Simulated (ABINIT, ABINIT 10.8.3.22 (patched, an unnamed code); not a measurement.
## MgO (Fm-3m): G0W0 on several meshes in ABINIT

Aim: the GW shift of MgO (Fm-3m) against the k mesh.

Program: ABINIT 10.8.3.22 (patched build). Level of theory: PBE and many-body steps on it, plane waves. Results are calculated unless marked as measured.

### 1. Set-up

The structure is cubic, space group Fm-3m (No. 225). Conventional cell: a = 4.194 Å, b = 4.194 Å, c = 4.194 Å, α = 90.00°, β = 90.00°, γ = 90.00°. Nearest to Mg lie 6 O at 2.10 Å. Nearest to O lie 6 Mg at 2.10 Å. Farther neighbours and most contacts between anions are not listed.

The cell and positions are those that the Materials Project relaxed with its own functionals (PBE, PBE+U or r2SCAN), kept fixed.

### 2. Empty states on the mesh, 4×4×4 mesh, 69 bands

This step: ABINIT 10.8.3.22 (patched build); DFT, PBE, plane waves, norm-conserving pseudopotentials.

The sums over transitions need many empty states on a uniform mesh; this step solves for them.

The input, run.abi:

```
acell 3*1.0 Angstrom
rprim 
  -0.000000000000 2.097001392700 2.097001392700
  2.097001392700 -0.000000000000 2.097001392700
  2.097001392700 2.097001392700 -0.000000000000
ntypat 2
znucl 12 8
natom 2
typat 1 2
xred 
  0.000000000000 0.000000000000 0.000000000000
  0.500000000000 0.500000000000 0.500000000000
pp_dirpath "pseudos"
pseudos "Mg.upf, O.upf"
ecut 38
ngkpt 4 4 4
nshiftk 1
shiftk 0 0 0
kptopt 1
chksymbreak 0
iscf -2
irdden 1
istwfk *1
nband 69
nbdbuf 6
tolwfr 1e-09
nstep 60
prtvol 0
indata_prefix "in"
outdata_prefix "out"
tmpdata_prefix "tmp"
```

Run with:

```console
$ abinit run.abi > log
```

Numbers of over 12 decimals in the logs are rounded to 6 here.

The program printed:

```text
.Version 10.8.3.22 of ABINIT. v10.8.2 released Aug 2026.

 Symmetries : space group Fm -3 m (#225); Bravais cF (face-center cubic)
[... echo of the input left out ...]
== DATASET  1 ==================================================================
-   mpi_nproc: 1, omp_nthreads: -1 (-1 if OMP is not activated)

--- !DatasetInfo
iteration_state: {dtset: 1, }
dimensions: {natom: 2, nkpt: 8, mband: 69, nsppol: 1, nspinor: 1, nspden: 1, mpw: 1411, }
cutoff_energies: {ecut:  38.0, pawecutdg:  -1.0, }
[...]
3.26891    3.36078    3.36078    3.36078    3.39551    3.39551    3.40039    3.40039
   3.40039    3.45088    3.46931    3.74112    3.74112    3.74112    4.29325    4.29325
   4.29325    4.36236    4.36236    4.51767    5.06734
 prteigrs : prtvol=0 or 1, do not print more k-points.

== END DATASET(S) ==============================================================
================================================================================

 -outvars: echo values of variables after computation  --------
            nband          69
             nkpt           8
          spgroup         225
 [... the other variables as echoed above ...]

 Calculation completed.
```

The job ended after 13 s (1 MPI rank of Arm Neoverse V1, shared host; peak memory 0.07 GiB).

Numbers from this step:

```
gap                                                           : 4.895 eV
k of the valence top                                          : 0, 0, 0
k of the conduction bottom                                    : 0, 0, 0
least direct gap                                              : 4.895 eV
k points computed                                             : 8
lowest point of the top converged band, above the valence top : 106.6488 eV
```

On this mesh the gap is 4.895 eV.

The density comes from a self-consistent run that is not shown.

### 3. Screening, 4×4×4 mesh, 30 bands, screening to 141.5 eV

The RPA dielectric matrix is built and inverted for each q.

This step: RPA screening on PBE, plane waves, norm-conserving pseudopotentials.

run.abi, as its differences from that of step 2:

```diff
@@ -20,10 +20,11 @@
 chksymbreak 0
-iscf -2
-irdden 1
 istwfk *1
-nband 69
-nbdbuf 6
-tolwfr 1e-09
-nstep 60
-prtvol 0
+occopt 1
+irdwfk 1
+optdriver 3
+nband 30
+ecuteps 5.2
+inclvkb 2
+awtr 1
+symchi 1
 indata_prefix "in"
```

Run with:

```console
$ abinit run.abi > log
```

The program printed:

```text
.Version 10.8.3.22 of ABINIT. v10.8.2 released Aug 2026.

 Symmetries : space group Fm -3 m (#225); Bravais cF (face-center cubic)
[... echo of the input left out ...]
== DATASET  1 ==================================================================
-   mpi_nproc: 1, omp_nthreads: -1 (-1 if OMP is not activated)

--- !DatasetInfo
iteration_state: {dtset: 1, }
dimensions: {natom: 2, nkpt: 8, mband: 30, nsppol: 1, nspinor: 1, nspden: 1, mpw: 1411, }
cutoff_energies: {ecut:  38.0, pawecutdg:  -1.0, }
electrons: {nelect:   1.60000000E+01, charge:   0.00000000E+00, occopt:   1.00000000E+00, tsmear:   1.00000000E-02, }

 SCREENING: Calculation of the susceptibility and dielectric matrices

 Based on a program developped by R.W. Godby, V. Olevano, G. Onida, and L. Reining.
 Incorporated in ABINIT by V. Olevano, G.-M. Rignanese, and M. Torrent.
.Using double precision arithmetic ; gwpc =  8

[... cell and pseudopotentials left out ...]
--------------------------------------------------------------------------------

 ==== K-mesh for the wavefunctions ====
 Number of points in the irreducible wedge :     8
[... list of points left out ...]
 Together with 48 symmetry operations and time-reversal symmetry
 yields    64 points in the full Brillouin Zone.

 ==== Q-mesh for the screening function ====
 Number of points in the irreducible wedge :     8
[... list of points left out ...]
 Together with 48 symmetry operations and time-reversal symmetry
 yields    64 points in the full Brillouin Zone.

 setmesh: FFT mesh size selected  =    24x   24x   24
          total number of points  =        13824

 vcoul_init : cutoff-mode = AUXILIARY_FUNCTION
 q-points for optical limit:   1
     1)      0.000010    0.000020    0.000030

- screening: taking advantage of time-reversal symmetry
- Maximum band index for partially occupied states nbvw = 8
- Remaining bands to be divided among processors   nbcw = 22
- Number of bands treated by each node ~22

 Number of electrons calculated from density =   16.0000; Expected =   16.0000
 average of density, n =  0.128557
 r_s =    1.2291
 omega_plasma =   34.5863 [eV]

 calculating chi0 at frequencies [eV] :
  1    0.000000E+00    0.000000E+00
  2    0.000000E+00    3.458631E+01

--------------------------------------------------------------------------------
  q-point number  1        q = ( 0.000000, 0.000000, 0.000000) [r.l.u.]
--------------------------------------------------------------------------------
[... chi0 elements left out ...]
 For q-point:  0.000010 0.000020 0.000030
  dielectric constant =   3.1841
  dielectric constant without local fields =   3.3875

  Average fulfillment of the sum rule on Im[epsilon] for q-point    1 :     32.12  [%]
[... wings left out ...]
  q-point number  2        q = ( 0.250000, 0.000000, 0.000000) [r.l.u.]
--------------------------------------------------------------------------------
[... chi0 elements left out ...]
  Average fulfillment of the sum rule on Im[epsilon] for q-point    2 :     50.68  [%]

 [... 6 further q-points ...]
```

Wall time 7 s (1 MPI rank); peak memory 0.12 GiB.

Numbers from this step:

* ε∞ with local fields, on this mesh, along the program's q direction: 3.184
* the same without local fields: 3.388
* plasma frequency: 34.59 eV
* plane waves in the screening matrix: 65

Local fields lower ε∞ by 6 %. On a Γ-centred mesh this coarse the value itself is usually too large, while a short band sum pulls it down.

### 4. 4×4×4

The self-energy is evaluated for the states that the input lists, and the levels follow from it, in one-shot runs by the linearised quasiparticle equation.

This step: G0W0 on PBE, plane waves, norm-conserving pseudopotentials.

run.abi, as its differences from that of step 3:

```diff
@@ -23,8 +23,15 @@
 irdwfk 1
-optdriver 3
+optdriver 4
 nband 30
+gwcalctyp 0
+ecutsigx 38
+symsigma 1
+nkptgw 1
+kptgw 
+  0.0000000000 0.0000000000 0.0000000000
+bdgw 
+  6 12
 ecuteps 5.2
-inclvkb 2
-awtr 1
-symchi 1
+irdscr 1
+ppmodel 1
 indata_prefix "in"
```

Run with:

```console
$ abinit run.abi > log
```

The program printed:

```text
.Version 10.8.3.22 of ABINIT. v10.8.2 released Aug 2026.

 Symmetries : space group Fm -3 m (#225); Bravais cF (face-center cubic)
[... echo of the input left out ...]
== DATASET  1 ==================================================================
-   mpi_nproc: 1, omp_nthreads: -1 (-1 if OMP is not activated)

--- !DatasetInfo
iteration_state: {dtset: 1, }
dimensions: {natom: 2, nkpt: 8, mband: 30, nsppol: 1, nspinor: 1, nspden: 1, mpw: 1411, }
cutoff_energies: {ecut:  38.0, pawecutdg:  -1.0, }
electrons: {nelect:   1.60000000E+01, charge:   0.00000000E+00, occopt:   1.00000000E+00, tsmear:   1.00000000E-02, }

 SIGMA: Calculation of the GW corrections

 Based on a program developped by R.W. Godby, V. Olevano, G. Onida, and L. Reining.
 Incorporated in ABINIT by V. Olevano, G.-M. Rignanese, and M. Torrent.
.Using double precision arithmetic ; gwpc =  8

[... cell and pseudopotentials left out ...]
--------------------------------------------------------------------------------

 ==== K-mesh for the wavefunctions ====
 Number of points in the irreducible wedge :     8
[... list of points left out ...]
 Together with 48 symmetry operations and time-reversal symmetry
 yields    64 points in the full Brillouin Zone.

 ==== Q-mesh for screening function ====
 Number of points in the irreducible wedge :     8
[... list of points left out ...]
 Together with 48 symmetry operations and time-reversal symmetry
 yields    64 points in the full Brillouin Zone.

 vcoul_init : cutoff-mode = AUXILIARY_FUNCTION
 q-points for optical limit:   1
     1)      0.000010    0.000020    0.000030
 setmesh: FFT mesh size selected  =    32x   32x   32
          total number of points  =        32768

 Number of electrons calculated from density =   16.0000; Expected =   16.0000
 average of density, n =  0.128557
 r_s =    1.2291
 omega_plasma =   34.5863 [eV]

 === KS Band Gaps ===
  >>>> For spin  1
   Minimum direct gap =   4.8948 [eV], located at k-point      :   0.0000  0.0000  0.0000
   Fundamental gap    =   4.8948 [eV], Top of valence bands at :   0.0000  0.0000  0.0000
                                       Bottom of conduction at :   0.0000  0.0000  0.0000
 SIGMA fundamental parameters:
 PLASMON POLE MODEL  1
 number of plane-waves for SigmaX                 1411
 number of plane-waves for SigmaC and W             65
 number of plane-waves for wavefunctions          1411
 number of bands                                    30
 number of independent spin polarizations            1
 number of spinorial components                      1
 number of k-points in IBZ                           8
 number of q-points in IBZ                           8
 number of symmetry operations                      48
 number of k-points in BZ                           64
 number of q-points in BZ                           64
 number of frequencies for dSigma/dE                 9
 frequency step for dSigma/dE [eV]                0.25
 number of omega for Sigma on real axis              0
 max omega for Sigma on real axis  [eV]           0.00
 zcut for avoiding poles [eV]                     0.10

 EPSILON^-1 parameters (SCR file):
 dimension of the eps^-1 matrix on file             65
 dimension of the eps^-1 matrix used                65
 number of plane-waves for wavefunctions          1411
 number of bands                                    30
 number of q-points in IBZ                           8
 number of frequencies                               2
 number of real frequencies                          1
 number of imag frequencies                          1

 matrix elements of self-energy operator (all in [eV])

 Perturbative Calculation

--- !SelfEnergy_ee
iteration_state: {dtset: 1, }
kpoint     : [   0.000,    0.000,    0.000, ]
spin       : 1
KS_gap     :    4.895
QP_gap     :    7.003
Delta_QP_KS:    2.108
data: !SigmaeeData |
     Band     E0 <VxcDFT>   SigX SigC(E0)      Z dSigC/dE  Sig(E)    E-E0       E
        6   4.841 -20.158 -25.612   4.441   0.810  -0.234 -20.979  -0.822   4.019
        7   4.841 -20.158 -25.612   4.441   0.810  -0.234 -20.979  -0.822   4.019
        8   4.841 -20.158 -25.612   4.441   0.810  -0.234 -20.979  -0.822   4.019
        9   9.736 -13.556  -8.781  -3.274   0.856  -0.168 -12.270   1.286  11.022
       10  20.877  -9.636  -3.703  -4.153   0.860  -0.162  -8.105   1.532  22.409
       11  20.877  -9.636  -3.703  -4.153   0.860  -0.162  -8.105   1.532  22.409
       12  20.877  -9.636  -3.703  -4.153   0.860  -0.162  -8.105   1.532  22.409

== END DATASET(S) ==============================================================
================================================================================

 -outvars: echo values of variables after computation  --------
           etotal      0.0000000000E+00
            nband          30
             nkpt           8
          spgroup         225
 [... the other variables as echoed above ...]

 Calculation completed.
```

Elapsed: 2.4 s, on 1 MPI rank; peak memory 0.12 GiB.

This step gave:

```
G0W0 gap on the points computed              : 7.003 eV
starting gap on the mesh                     : 4.895 eV
k of the valence top                         : 0, 0, 0
k of the conduction bottom                   : 0, 0, 0
Z at the valence top                         : 0.81
Z at the conduction bottom                   : 0.856
least direct G0W0 gap on the computed points : 7.003 eV
```

The gap on the mesh goes from 4.89 eV to 7.00 eV, a correction of +2.11 eV.

### 5. Empty states on the mesh, 6×6×6 mesh, 34 bands

This step: DFT, PBE, plane waves, norm-conserving pseudopotentials.

run.abi, as its differences from that of step 4:

```diff
@@ -15,3 +15,3 @@
 ecut 38
-ngkpt 4 4 4
+ngkpt 6 6 6
 nshiftk 1
@@ -20,18 +20,10 @@
 chksymbreak 0
+iscf -2
+irdden 1
 istwfk *1
-occopt 1
-irdwfk 1
-optdriver 4
-nband 30
-gwcalctyp 0
-ecutsigx 38
-symsigma 1
-nkptgw 1
-kptgw 
-  0.0000000000 0.0000000000 0.0000000000
-bdgw 
-  6 12
-ecuteps 5.2
-irdscr 1
-ppmodel 1
+nband 34
+nbdbuf 4
+tolwfr 1e-09
+nstep 60
+prtvol 0
 indata_prefix "in"
```

Run with:

```console
$ abinit run.abi > log
```

The program printed:

```text
.Version 10.8.3.22 of ABINIT. v10.8.2 released Aug 2026.

 Symmetries : space group Fm -3 m (#225); Bravais cF (face-center cubic)
[... echo of the input left out ...]
== DATASET  1 ==================================================================
-   mpi_nproc: 1, omp_nthreads: -1 (-1 if OMP is not activated)

--- !DatasetInfo
iteration_state: {dtset: 1, }
dimensions: {natom: 2, nkpt: 16, mband: 34, nsppol: 1, nspinor: 1, nspden: 1, mpw: 1411, }
cutoff_energies: {ecut:  38.0, pawecutdg:  -1.0, }
[...]
1.08114    1.08114    1.59906    1.59906    1.59906    1.62719    2.05588    2.05588
   2.05588    2.25286    2.25286    2.28687    2.28687    2.28687    2.43490    2.62740
   2.62740    2.87076
 prteigrs : prtvol=0 or 1, do not print more k-points.

== END DATASET(S) ==============================================================
================================================================================

 -outvars: echo values of variables after computation  --------
            nband          34
             nkpt          16
          spgroup         225
 [... the other variables as echoed above ...]

 Calculation completed.
```

The job ended after 10 s (1 MPI rank; peak memory 0.07 GiB).

Numbers from this step:

```yaml
gap: 4.895 eV
k_of_the_valence_top: 0, 0, 0
k_of_the_conduction_bottom: 0, 0, 0
least_direct_gap: 4.895 eV
k_points_computed: 16
lowest_point_of_the_top_converged_band_above_the_valence_top: 55.8282 eV
```

On this mesh the gap is 4.895 eV.

(Part 1 of 2 ends here.)

[Paths, hosts, dates, memory and timing lines, banners, echoed tables and standing remarks are left out of the program output.]

[Logs are printed without paths, hosts, clocks, repeated set-up lines and the standing remarks that a program may print on its own settings, such as how far it seeks lower states.]

[Runs of the session that timed out or met a known fault of the program may be left out.]

[Hosts, paths, dates, database ids (printed as entryN), source tags and the programs' standing remarks are cut or masked in the printed files.]

[G0W0 gaps are taken among the corrected bands and points alone; a level outside them can change the order at an edge.]

[Where the unnamed code stands beside ABINIT at settings called matched, ABINIT's density can come from a denser mesh and the files from another edition; pairs whose starting gaps differed by over 0.03 eV were left out, so agreement reads better than it is.]
